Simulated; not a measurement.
# Charge state −1 of H_i (bond centre, by O) in Al2O3 (R-3c), part 2 of 2

How does the lattice of Al2O3 (R-3c) respond to H_i (bond centre, by O) at charge −1, and which states lie at the filling edge? The model is a cell of 80 host atoms with 1 H put in.

Plane-wave PAW DFT, PBEsol; relaxation and single points of a defect supercell at fixed charge in a uniform background.

So far. Step 3 (Levels and charges at this geometry): Under PBEsol at the first k-point of a 2×2×2 shifted mesh, the highest filled state is spread over 4 of 81 atoms, and the lowest empty one, 3.60 eV above it, is spread over 79 of 81 atoms.

## 3. Levels and charges at this geometry (continued)

Valence density in the bc plane at fractional x = 0.526, through the centre, with atoms of O and Al and H within 0.45 Å of it. It is the smooth field of the valence electrons, not physical close to the nuclei.

Values in e/Å³, 13 rows by 16 columns, each cell a mean:
```
0.1 0.1 0.2 0.2 0.3 0.6 0.3 0.1 0.1 0.1 0.2 0.2 0.3 0.6 0.4 0.1
0.3 0.2 0.1 0.1 0.2 0.3 0.2 0.2 0.3 0.2 0.1 0.1 0.2 0.2 0.2 0.2
0.8 2.2 1.0 0.2 1.0 3.0 1.2 0.2 0.8 2.0 0.9 0.2 0.6 1.7 0.8 0.2
0.4 1.7 1.9 0.4 0.5 3.8 4.5 0.8 0.3 1.6 1.9 0.4 0.5 3.9 5.0 0.9
0.2 0.2 0.4 0.3 0.1 0.3 0.9 0.6 0.2 0.2 0.4 0.3 0.2 0.5 1.7 1.0
0.1 0.1 0.2 0.2 0.3 0.2 0.2 0.4 0.3 0.1 0.1 0.2 0.4 0.3 0.1 0.1
0.1 0.1 0.2 0.2 0.4 0.5 0.3 0.8 0.9 0.3 0.2 0.2 0.5 0.8 0.3 0.1
0.1 0.1 0.1 0.1 0.2 0.3 0.2 0.3 0.4 0.2 0.1 0.1 0.2 0.3 0.3 0.1
0.6 0.9 0.3 0.1 0.3 0.5 0.3 0.2 0.4 0.5 0.2 0.1 0.3 0.5 0.3 0.2
0.6 2.7 2.0 0.4 0.7 3.7 3.1 0.4 0.5 2.2 1.9 0.4 0.7 3.7 3.0 0.4
0.3 0.6 1.0 0.4 0.2 1.6 4.0 1.4 0.3 0.7 1.5 0.6 0.3 1.7 4.2 1.4
0.2 0.1 0.2 0.2 0.2 0.2 0.3 0.4 0.2 0.1 0.2 0.3 0.2 0.2 0.3 0.4
0.1 0.1 0.2 0.3 0.6 0.6 0.2 0.1 0.1 0.1 0.2 0.3 0.5 0.5 0.1 0.1
```
Columns run along b (10.3 Å), rows up along c (10.3 Å). Atoms in or near the plane, at fractional coordinates: O at (0.12, 0.28), O at (0.12, 0.78), O at (0.64, 0.26), O at (0.62, 0.78), Al at (0.07, 0.07), O at (0.37, 0.22), Al at (0.07, 0.57), O at (0.36, 0.74), Al at (0.57, 0.07), O at (0.87, 0.22), Al at (0.56, 0.56), O at (0.87, 0.72), H at (0.50, 0.50).

## 4. Another attempt

The same state is set up once more, with less care.

The input, qm1.try0/input.yaml:

```yaml
crystal:
  lattice:
    - [4.77386743, 2.75619364, 8.67653806]
    - [-4.77386743, 2.75619364, 8.67653806]
    - [0.0, -5.51238729, 8.67653806]
  atoms:
    - { symbol: Al, position: [0.32754848, 0.32594171, 0.32716215] }
    - { symbol: Al, position: [0.43570667, 0.43410548, 0.43530388] }
[... 13 atom lines left out ...]
    - { symbol: O, position: [0.47236635, 0.122611, 0.77736082] }
[... 1 atom line left out ...]
    - { symbol: O, position: [0.37517697, 0.22136687, 0.52988234] }
[... 1 atom line left out ...]
    - { symbol: O, position: [0.26126379, 0.46719841, 0.63829753] }
[... 4 atom lines left out ...]
    - { symbol: O, position: [0.22298072, 0.52865348, 0.37479767] }
    - { symbol: O, position: [0.46878136, 0.63710753, 0.26087557] }
[... 14 atom lines left out ...]
    - { symbol: Al, position: [0.82772482, 0.32206615, 0.32176714] }
[... 5 atom lines left out ...]
    - { symbol: O, position: [0.53027826, 0.37355779, 0.22259932] }
[... 1 atom line left out ...]
    - { symbol: O, position: [0.63873474, 0.25962708, 0.46839738] }
[... 3 atom lines left out ...]
    - { symbol: Al, position: [0.57432822, 0.07069337, 0.57215227] }
    - { symbol: Al, position: [0.67780268, 0.17066741, 0.67592005] }
[... 26 atom lines left out ...]
    - { symbol: H, position: [0.50002754, 0.49836948, 0.49958808] }
  host:
    repeats: [2, 2, 2]
    atoms:
      - { symbol: Al, position: [0.64792089, 0.64792089, 0.64792089] }
      - { symbol: Al, position: [0.85207911, 0.85207911, 0.85207911] }
      # ... 8 more atoms of the perfect host
total_charge: -1
basis:
  ecutwfc: 420
  xc_grid: 2
hamiltonian:
  xc: pbesol
  hubbard: { sites: [{ species: H, l: f, u_eff: 30.0 }] }
kpoints:
  mp_grid: { grid: [1, 1, 1], shift: [0.25, 0.25, 0.25] }
scf:
  occupations: { method: fixed }
  max_iter: 50
output:
  forces: true
  eigenvalues: true
  charged_corrections:
    epsilon: [3.3, 3.3, 3.26]
    static_epsilon: [9.72, 9.72, 11.81]
    defect_position: [0.525524, 0.35206, 0.448988]
```

The run is started by

```bash
$ dft run input.yaml --threads 8 --pin off --max-ram 22609MiB --backend cpu --events-out ev --progress --plain --runs-dir out
```

Run time: 0.08 s. Hardware: 8 threads of Arm Neoverse V2, shared host; peak memory 0.077 GiB.

The input was rejected at the start.

The program's message: “Error: inconsistent input (hamiltonian.hubbard.sites[].l, hamiltonian.hubbard.sites[].shell): the file of H doesn't list 4f, and it can't be added: PBE doesn't bind the shell 4f of the free atom, whos …”

The fault put into the input: a U on a shell that isn't there.

What was changed: hamiltonian.hubbard = {"sites": [{"species": "H", "l": "f", "u_eff": 30.0}]}.

From the caveats of place-levels on the PBEsol run of this state at a 2×2×2 shifted mesh, each cut to its opening words:

- charge −1: the far atoms show a dipole or second moment of the defect's charge, for which the correction takes or leaves out 0.126 eV: further moments aren't read, and [...]
- charge −1: its displacements don't fall off away from the defect: farther atoms stand 0.024 Å off the host's places

## 5. Results

| Item | Value |
| --- | --- |
| charge | −1 |
| total moment | none, the run has no spin polarisation |
| energy gained in the first finished relaxation of this state as set up | 15.59 eV, from the start as set up |
| largest displacement from the places given at the start | 1.70 Å |
| neighbours of H81 | Al 1.67, Al 1.67, O 2.13, O 2.13, O 2.13, O 2.13, O 2.13, O 2.13 Å |
| correction by place-levels, image charge and alignment (PBEsol) | 0.13 eV |
| highest filled state at the first k-point | spread over 4 of 81 atoms |
| lowest empty state at the first k-point | 3.60 eV above it, spread over 79 of 81 atoms |

At charge −1 the cell relaxes by 15.59 eV from its start (a figure that depends in part on that start) in its first finished relaxation; after the last one (PBEsol) atoms stand up to 1.70 Å from the places given at the start; at the first k-point the highest filled state is spread over 4 of 81 atoms and the lowest empty one lies 3.60 eV above it. place-levels (PBEsol) holds charge −1 at 0 μB, and puts (0/−1) at 3.76 eV (no change of the lowest state) above the valence top, with a gap of 6.03 eV. The energy fell by 15.589 eV from the randomly displaced start; against the sites as typed, H81 ends farthest off, by 1.70 Å, once the mean shift is taken out. H81 ends 1.70 Å from where it was put, so the defect's name tells the start alone. Against a neutral run at the same places, place-levels reads the difference in charge as narrow (0.95 Å where it is widest against the cell, wide from 1.36 Å); the carrier so read can be that of either run. Keep in mind: PBEsol makes the gap too small and tends to spread out bound carriers.

[Logs are printed without paths, hosts, clocks, repeated set-up lines and the standing remarks that a program may print on its own settings, such as how far it seeks lower states.]

[Hosts, paths, dates, database ids (printed as entryN), source tags and the programs' standing remarks are cut or masked in the printed files.]

[A defect's name tells the site on which it was built; relaxed atoms can leave that site.]

[For some hosts the program warned that the k-mesh of the response run may be too coarse for force constants and the static dielectric constant; such warnings are not shown here.]
